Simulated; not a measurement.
**CaH2SO (model structure): what the settings do to the optical spectrum**

How far do the settings move the optical read-outs of CaH2SO (model structure)? The structure is a model built here, which may or may not match a known phase.

Method: DFT, PBE, plane-wave PAW, default files, scalar-relativistic, independent-particle optical response without local fields.

**1. Set-up**

The cell holds 5 atoms: 1 Ca, 1 S, 1 O and 2 H. Cell: a = 3.929 Å, b = 3.929 Å, c = 33.016 Å, α = 90.0°, β = 90.0°, γ = 120.0°. The O of the upper face replaced by S in a single layer of CaH2O2. Vacuum lies along c. The height across the vacuum is the one that the program set for its solve, not the one typed.

**2. Relaxation**

The structure was built or cut out here, so it is relaxed before any spectrum is computed.

This step: DFT, PBE, plane-wave PAW, default files, scalar-relativistic, relaxation.

input.yaml

```yaml
crystal:
  lattice:
    - [3.92947, 0.0, 0.0]
    - [-1.964735, 3.40302084, 0.0]
    - [0.0, 0.0, 20.208727]
  atoms:
    - { symbol: Ca, position: [0.66666667, 0.33333333, 0.5] }
    - { symbol: S, position: [0.0, 0.0, 0.56228636] }
    - { symbol: O, position: [0.33333333, 0.66666667, 0.43771364] }
    - { symbol: H, position: [0.0, 0.0, 0.61400983] }
    - { symbol: H, position: [0.33333333, 0.66666667, 0.38599017] }
  periodic: [true, true, false]
kpoints:
  mp_grid: { grid: [8, 8, 1] }
scf:
  occupations: { method: fermi_dirac, width: 0.05 }
hamiltonian:
  xc: pbe
  pseudopotentials: { kind: paw }
output:
  forces: true
  stress: true
relax:
  f_tol: 0.02
  max_steps: 50
  cell: {}
```

Launch:

```bash
$ dft run input.yaml --threads 4 --pin off --max-ram 8192MiB --backend cpu --events-out ev --progress --plain --runs-dir out
```

Numbers of over 12 decimals in the logs are rounded to 6 here.

Output:

```text
[...]
cell:  # Å, volume = 450.6290 Å³
    - [3.969924, 0.0, 0]
    - [-1.984962, 3.438055, 0]
    - [0, 0, 33.015974]
  atoms:
    - { symbol: Ca, position: [0.666667, 0.333333, 0.297643] }
    - { symbol: S, position: [-2.2204460513182665e-17, 8.881784194933297e-17, 0.343789] }
    - { symbol: O, position: [0.333333, 0.666667, 0.266859] }
    - { symbol: H, position: [-2.2204460513182634e-17, 8.881784194933303e-17, 0.384473] }
    - { symbol: H, position: [0.333333, 0.666667, 0.237459] }
[key lines of the parts left out:]
SCF converged after 8 iterations
Free energy (F): -3322.187288 eV
Fermi energy:    -3.075771 eV
P = ½ c Tr σ = -0.0106 N/m
```

Elapsed: 7.3 s, on 4 threads of AMD EPYC 9R45, shared host; peak memory 0.65 GiB; 25 s of CPU time.

With the open boundary the program solves in a cell lengthened to 33.0 Å along the normal; volumes below are of that cell.

Relaxation path:

```csv
step,energy less that of the first step (eV),largest force component (eV/Å),volume (Å³)
1,0.0000,17.8103,441.49
2,-2.0463,6.1911,443.68
3,-2.4639,1.9696,445.61
4,-2.5125,0.4838,451.47
5,-2.5193,0.0985,450.81
6,-2.5199,0.0082,450.63
7*,-2.5226,0.0087,450.63
```

Relaxation steps marked * repeat the geometry before them on a plane-wave basis chosen anew for their cell, so energy and pressure can jump there.

The run keeps the 6 symmetry operations that it works with, so distortions that break them were not tested.

```csv
cell as run,before,after,change
a (Å),3.929,3.970,+1.0 %
b (Å),3.929,3.970,+1.0 %
```

The atoms that moved most (Å, along periodic axes as changes of fractional coordinates times the final cell, across vacuum about the mean position):

```csv
atom,dx,dy,dz,length
H4,0.000,0.000,0.285,0.285
Ca1,0.000,0.000,-0.277,0.277
H5,0.000,0.000,0.040,0.040
O3,0.000,0.000,-0.035,0.035
S2,0.000,0.000,-0.013,0.013
```

Final coordinates:

```xyz
5
Lattice="3.9699 0.0000 0.0000 -1.9850 3.4381 0.0000 0.0000 0.0000 33.0160" Properties=species:S:1:pos:R:3
Ca    1.9850    1.1460    9.8270
S     0.0000    0.0000   11.3505
O     0.0000    2.2920    8.8106
H     0.0000    0.0000   12.6938
H     0.0000    2.2920    7.8399
```

The relaxation ends with a largest force component of 0.0087 eV/Å.

**3. Spectrum**

With the density converged, the vertical transitions are summed over the zone.

This step: DFT, PBE, plane-wave PAW, default files, scalar-relativistic, independent-particle optical response without local fields.

input.yaml

```yaml
crystal:
  lattice:
    - [3.969923911, 0.0, 0.0]
    - [-1.9849619555, 3.438054958, 0.0]
    - [0.0, 0.0, 33.0159741191]
  atoms:
    - { symbol: Ca, position: [0.6666666667, 0.3333333333, 0.2976429779] }
    - { symbol: S, position: [0.0, 0.0, 0.3437894056] }
    - { symbol: O, position: [0.3333333333, 0.6666666667, 0.2668588427] }
    - { symbol: H, position: [0.0, 0.0, 0.3844734574] }
    - { symbol: H, position: [0.3333333333, 0.6666666667, 0.2374587566] }
  periodic: [true, true, false]
kpoints:
  mp_grid: { grid: [8, 8, 1] }
scf:
  occupations: { method: fixed }
hamiltonian:
  xc: pbe
  pseudopotentials: { kind: paw }
output:
  optics:
    e_range: [0, 12]
    de: 0.05
    sigma: 0.1
    nscf_kmesh: { grid: [12, 12, 1] }
    bands: { spectra_wanted_up_to: 12 }
```

Output:

```text
[...]
Crystal: 5 atoms, lattice volume = 450.629 Å³
Basis set: ecut = 420 eV, 8883 PW (Γ)
Bands: 17, of which v1, the nominal top of the filled ones, is band 12 counted from 1 (11 counted from 0)
[...]
k-points: 10 of 64 (time reversal used)
[...]
SCF 1 converged in 13 iterations: F = -3322.187426 eV  dr2 = 1.13e-12
[...]
SCF converged after 13 iterations
Free energy (F): -3322.187426 eV
[...]
Fermi energy:    -4.064543 eV
[...]
(head of the table of spectra)
# eps_inf(xx yy zz) = 1.416967 1.416967 1.407924
# eps_inf_bands = all
# eps_inf_summed_bands(xx yy zz) = 1.401984 1.401984 1.396851
# eps_inf_completed(xx yy zz) = 1.416967 1.416967 1.407924
# k_sum = mesh_cells
# eps2_relative_error = 0.0009
# eps_inf_relative_error = 0.0049
# f_sum_n_eff(xx yy zz) = 14.421694 14.421694 15.852623 of n_electrons = 24.000000
# f_sum_n_eff_momentum_only(xx yy zz) = 15.595299 15.595299 17.252151
# n_bands = 68
# n_bands_set_by = photon_energy
# valid_up_to_ev = 16.629521
# evaluated_top_ev = 57.700000
# all_electron_strengths = true
# band_completion = completed
# lanczos_steps = 8
# wanted_up_to_ev = 12.000000
# change_inside_cells = 0.0004 (estimated)
```

Wall time 19 s (4 threads); peak memory 1.4 GiB; 70 s of CPU time.

Read-outs, printed or worked out from the files:

| Property | Result |
| --- | --- |
| static polarisability along x | 1.096 Å |
| onset (0.5 % absorbance, or the direct gap if higher) | 4.162 eV |
| strongest absorbance peak | 11.09 eV |
| peak absorbance | 10.61 % |
| least direct gap on the mesh | 1.920 eV |
| bands summed | 68 |
| spectra valid up to | 16.63 eV |
| program's estimate of the k-sum error in Im epsilon | 0.09 % |
| electrons in the f-sum | 14.42 |

The absorbance of the free sheet, E ∥ x or y by photon energy; read off at these points:

photon energy (eV), absorbance of the free sheet, E ∥ x or y (%) and a bar:
```
    1.500        0.0 
    1.750        0.0 
    2.000        0.3 #
    2.250        0.2 
    2.500        0.1 
    2.750        0.1 
    3.000        0.1 
    3.250        0.1 
    3.500        0.1 
    3.750        0.1 
    4.000        0.2 #
    4.250        0.8 ##
    4.500        4.2 ############
    4.750        3.5 ##########
    5.000        3.6 ##########
    5.250        4.0 ###########
    5.500        5.5 ################
    5.550        5.6 ################
    5.750        5.0 ##############
    6.000        3.7 ##########
    6.250        4.9 ##############
    6.500        5.2 ###############
    6.750        4.3 ############
    7.000        6.3 ##################
    7.250        7.9 ######################
    7.300        8.4 ########################
    7.500        6.4 ##################
    7.750        4.7 #############
    8.000        5.7 ################
    8.100        6.0 #################
    8.250        5.7 ################
    8.500        5.4 ###############
    8.750        7.7 ######################
    9.000        9.9 ############################
    9.150       10.4 #############################
    9.250        9.9 ############################
    9.500        6.9 ####################
    9.750        6.1 #################
   10.000        5.9 #################
   10.250        5.1 ##############
   10.500        4.9 ##############
   10.750        5.7 ################
   11.000        9.3 ##########################
   11.100       10.6 ##############################
   11.250       10.1 #############################
   11.500        7.5 #####################
   11.750        4.9 ##############
   12.000        5.0 ##############
```

The most distinct maxima of the absorbance of the free sheet, E ∥ x or y lie at 5.55, 7.30, 9.15 and 11.10 eV, the highest at 11.1 eV. 

**4. Line width, 0.3 eV**

Only the lines' width or shape changes, not the transitions.

input.yaml, as its differences from that of step 3:

```diff
@@ -23,3 +23,3 @@
     de: 0.05
-    sigma: 0.1
+    sigma: 0.3
     nscf_kmesh: { grid: [12, 12, 1] }
```

Output:

```text
[...]
Crystal: 5 atoms, lattice volume = 450.629 Å³
Basis set: ecut = 420 eV, 8883 PW (Γ)
Bands: 17, of which v1, the nominal top of the filled ones, is band 12 counted from 1 (11 counted from 0)
[...]
k-points: 10 of 64 (time reversal used)
[...]
SCF 1 converged in 13 iterations: F = -3322.187426 eV  dr2 = 1.13e-12
[...]
SCF converged after 13 iterations
Free energy (F): -3322.187426 eV
[...]
Fermi energy:    -4.064543 eV
[...]
(head of the table of spectra)
# eps_inf(xx yy zz) = 1.417354 1.417354 1.408154
# eps_inf_bands = all
# eps_inf_summed_bands(xx yy zz) = 1.404014 1.404014 1.398567
# eps_inf_completed(xx yy zz) = 1.417354 1.417354 1.408154
# k_sum = mesh_cells
# eps2_relative_error = 0.0070
# eps_inf_relative_error = 0.0052
# f_sum_n_eff(xx yy zz) = 14.669332 14.669332 16.084095 of n_electrons = 24.000000
# f_sum_n_eff_momentum_only(xx yy zz) = 15.859240 15.859240 17.469706
# n_bands = 73
# n_bands_set_by = photon_energy
# valid_up_to_ev = 17.026258
# evaluated_top_ev = 59.600000
# all_electron_strengths = true
# band_completion = completed
# lanczos_steps = 7
# wanted_up_to_ev = 12.000000
# change_inside_cells = 0.0003 (estimated)
```

Wall time 18 s (4 threads); peak memory 1.3 GiB.

Numbers from this step:

| Item | Value |
| --- | --- |
| static polarisability along x | 1.097 Å |
| onset (0.5 % absorbance, or the direct gap if higher) | 4.022 eV |
| strongest absorbance peak | 9.104 eV |
| peak absorbance | 9.593 % |
| bands summed | 73 |
| spectra valid up to | 17.03 eV |
| program's estimate of the k-sum error in Im epsilon | 0.7 % |
| electrons in the f-sum | 14.67 |

The absorbance of the free sheet has structure finer than the step of the table below, so its rows give means over 0.5 eV, whole bins alone (the curve runs from 0 to 12 eV). Peaks (eV: height): base run 5.55: 5.57, 7.30: 8.35, 9.15: 10.4, 11.10: 10.6; line width, 0.3 eV 7.30: 7.12, 9.10: 9.59, 11.20: 9.31.

The runs together. Table of absorbance of the free sheet by photon energy; means over each step:

```csv
photon energy (eV),base run (%),"line width, 0.3 eV (%)"
1.0,0,2.0e-5
1.5,1.5e-4,0.0126
2.0,0.163,0.135
2.5,0.118,0.127
3.0,0.0698,0.0768
3.5,0.0861,0.0935
4.0,0.284,0.584
4.5,3.24,2.89
5.0,3.67,3.80
5.5,5.06,4.76
6.0,4.34,4.57
6.5,4.87,4.88
7.0,6.03,6.08
7.5,6.67,6.47
8.0,5.38,5.46
8.5,5.87,6.36
9.0,9.78,9.12
9.5,7.46,7.72
10.0,6.00,5.86
10.5,5.00,5.42
11.0,8.51,8.21
11.5,7.74,7.69
```

The static polarisability stays at 1.10 Å, the least direct gap stays at 1.92 eV and the onset goes from 4.16 to 4.02 eV, at about the same cost.

**5. Functional PBEsol**

Another local or semilocal functional on the same cell shows how much of the result is the choice of functional.

This step: DFT, PBEsol, plane-wave PAW, default files, scalar-relativistic, independent-particle optical response without local fields.

input.yaml, as its differences from that of step 4:

```diff
@@ -17,3 +17,3 @@
 hamiltonian:
-  xc: pbe
+  xc: pbesol
   pseudopotentials: { kind: paw }
@@ -23,3 +23,3 @@
     de: 0.05
-    sigma: 0.3
+    sigma: 0.1
     nscf_kmesh: { grid: [12, 12, 1] }
```

Output:

```text
[...]
Crystal: 5 atoms, lattice volume = 450.629 Å³
Basis set: ecut = 420 eV, 8883 PW (Γ)
Bands: 17, of which v1, the nominal top of the filled ones, is band 12 counted from 1 (11 counted from 0)
[...]
k-points: 10 of 64 (time reversal used)
[...]
SCF 1 converged in 11 iterations: F = -3274.793325 eV  dr2 = 6.63e-12
[...]
SCF converged after 11 iterations
Free energy (F): -3274.793325 eV
[...]
Fermi energy:    -4.037046 eV
[...]
(head of the table of spectra)
# eps_inf(xx yy zz) = 1.428795 1.428795 1.412336
# eps_inf_bands = all
# eps_inf_summed_bands(xx yy zz) = 1.413953 1.413953 1.401372
# eps_inf_completed(xx yy zz) = 1.428795 1.428795 1.412336
# k_sum = mesh_cells
# eps2_relative_error = 0.0009
# eps_inf_relative_error = 0.0049
# f_sum_n_eff(xx yy zz) = 14.476253 14.476253 15.887704 of n_electrons = 24.000000
# f_sum_n_eff_momentum_only(xx yy zz) = 15.674759 15.674759 17.305093
# n_bands = 68
# n_bands_set_by = photon_energy
# valid_up_to_ev = 16.597823
# evaluated_top_ev = 57.450000
# all_electron_strengths = true
# band_completion = completed
# lanczos_steps = 8
# wanted_up_to_ev = 12.000000
# change_inside_cells = 0.0004 (estimated)
```

Wall time 19 s (4 threads); peak memory 1.4 GiB.

Numbers from this step:

* static polarisability along x: 1.127 Å
* onset (0.5 % absorbance, or the direct gap if higher): 4.100 eV
* strongest absorbance peak: 11.05 eV
* peak absorbance: 10.51 %
* least direct gap on the mesh: 1.970 eV
* bands summed: 68
* spectra valid up to: 16.60 eV
* program's estimate of the k-sum error in Im epsilon: 0.09 %
* electrons in the f-sum: 14.48

The runs together. Table of absorbance of the free sheet by photon energy; read off at these points:

```csv
photon energy (eV),base run (%),functional PBEsol (%)
1.500,0,0
1.750,0.00242,2.9e-4
2.000,0.250,0.208
2.250,0.176,0.202
2.500,0.112,0.127
2.750,0.0806,0.0895
3.000,0.0665,0.0719
3.250,0.0762,0.0826
3.500,0.0853,0.0864
3.750,0.0958,0.110
4.000,0.190,0.257
4.250,0.843,1.52
4.500,4.23,3.86
4.750,3.54,3.60
5.000,3.60,3.79
5.250,4.04,4.38
5.500,5.54,5.66
5.550,5.57,5.60
5.750,4.96,5.00
6.000,3.68,3.75
6.250,4.88,5.44
6.500,5.16,5.26
6.750,4.28,4.49
7.000,6.35,6.75
7.250,7.87,7.97
7.300,8.35,8.45
7.500,6.42,6.39
7.750,4.68,4.70
8.000,5.68,5.65
8.100,6.03,6.13
8.250,5.66,5.84
8.500,5.36,5.76
8.750,7.73,8.46
9.000,9.95,9.30
9.150,10.4,9.85
9.250,9.90,9.56
9.500,6.94,7.40
9.750,6.07,5.87
10.000,5.94,6.35
10.250,5.06,4.63
10.500,4.93,5.19
10.750,5.70,5.79
11.000,9.28,10.2
11.050,10.4,10.5
11.100,10.6,10.3
11.250,10.1,10.1
11.500,7.54,6.84
11.750,4.87,4.66
12.000,5.03,4.90
```

The static polarisability goes from 1.10 to 1.13 Å, the least direct gap goes from 1.92 to 1.97 eV and the onset goes from 4.16 to 4.10 eV, at about the same cost.

**6. Cost and result**

Times are for 4 threads of AMD EPYC 9R45, shared host. The runs compared:

```csv
no.,run,static polarisability along x (Å),"onset (0.5 % absorbance, or the direct gap if higher) (eV)",least direct gap on the mesh (eV),time,memory (GiB)
1,spectrum,1.096,4.162,1.920,19 s,1.4
2,"line width, 0.3 eV",1.097,4.022,1.920,18 s,1.3
3,functional PBEsol,1.127,4.100,1.970,19 s,1.4
```

**7. Outcome**

| Quantity | Value |
| --- | --- |
| static polarisability along x | 1.10 Å |
| onset (0.5 % absorbance, or the direct gap if higher) | 4.16 eV |
| strongest absorbance peak | 11.1 eV |
| peak absorbance | 10.6 % |

The static polarisability moves most in “functional PBEsol” (+3 %). It changes by under 1 % in “line width, 0.3 eV”. The absorbance passes 0.5 % only at 4.16 eV, 2.24 eV above the least direct gap: the lowest transitions are weak or forbidden for this polarisation, or few states take part. Across the runs of step 6 the static polarisability along x runs from 1.10 Å (spectrum) to 1.13 Å (functional PBEsol). Excitons and phonon-assisted transitions are missing, and so are local fields; PBE gaps are as a rule too small, which pulls the onset down and the polarisability up. In the base run ε includes the program's bounded estimate of what the bands above those summed add. In the base run the cell is 33.0 Å high, and the in-plane polarisability is (ε − 1) times that height over 4π; a run in another cell uses its own height.

[Logs are printed without paths, hosts, clocks, repeated set-up lines and the standing remarks that a program may print on its own settings, such as how far it seeks lower states.]

[Hosts, paths, dates, database ids (printed as entryN), source tags and the programs' standing remarks are cut or masked in the printed files.]
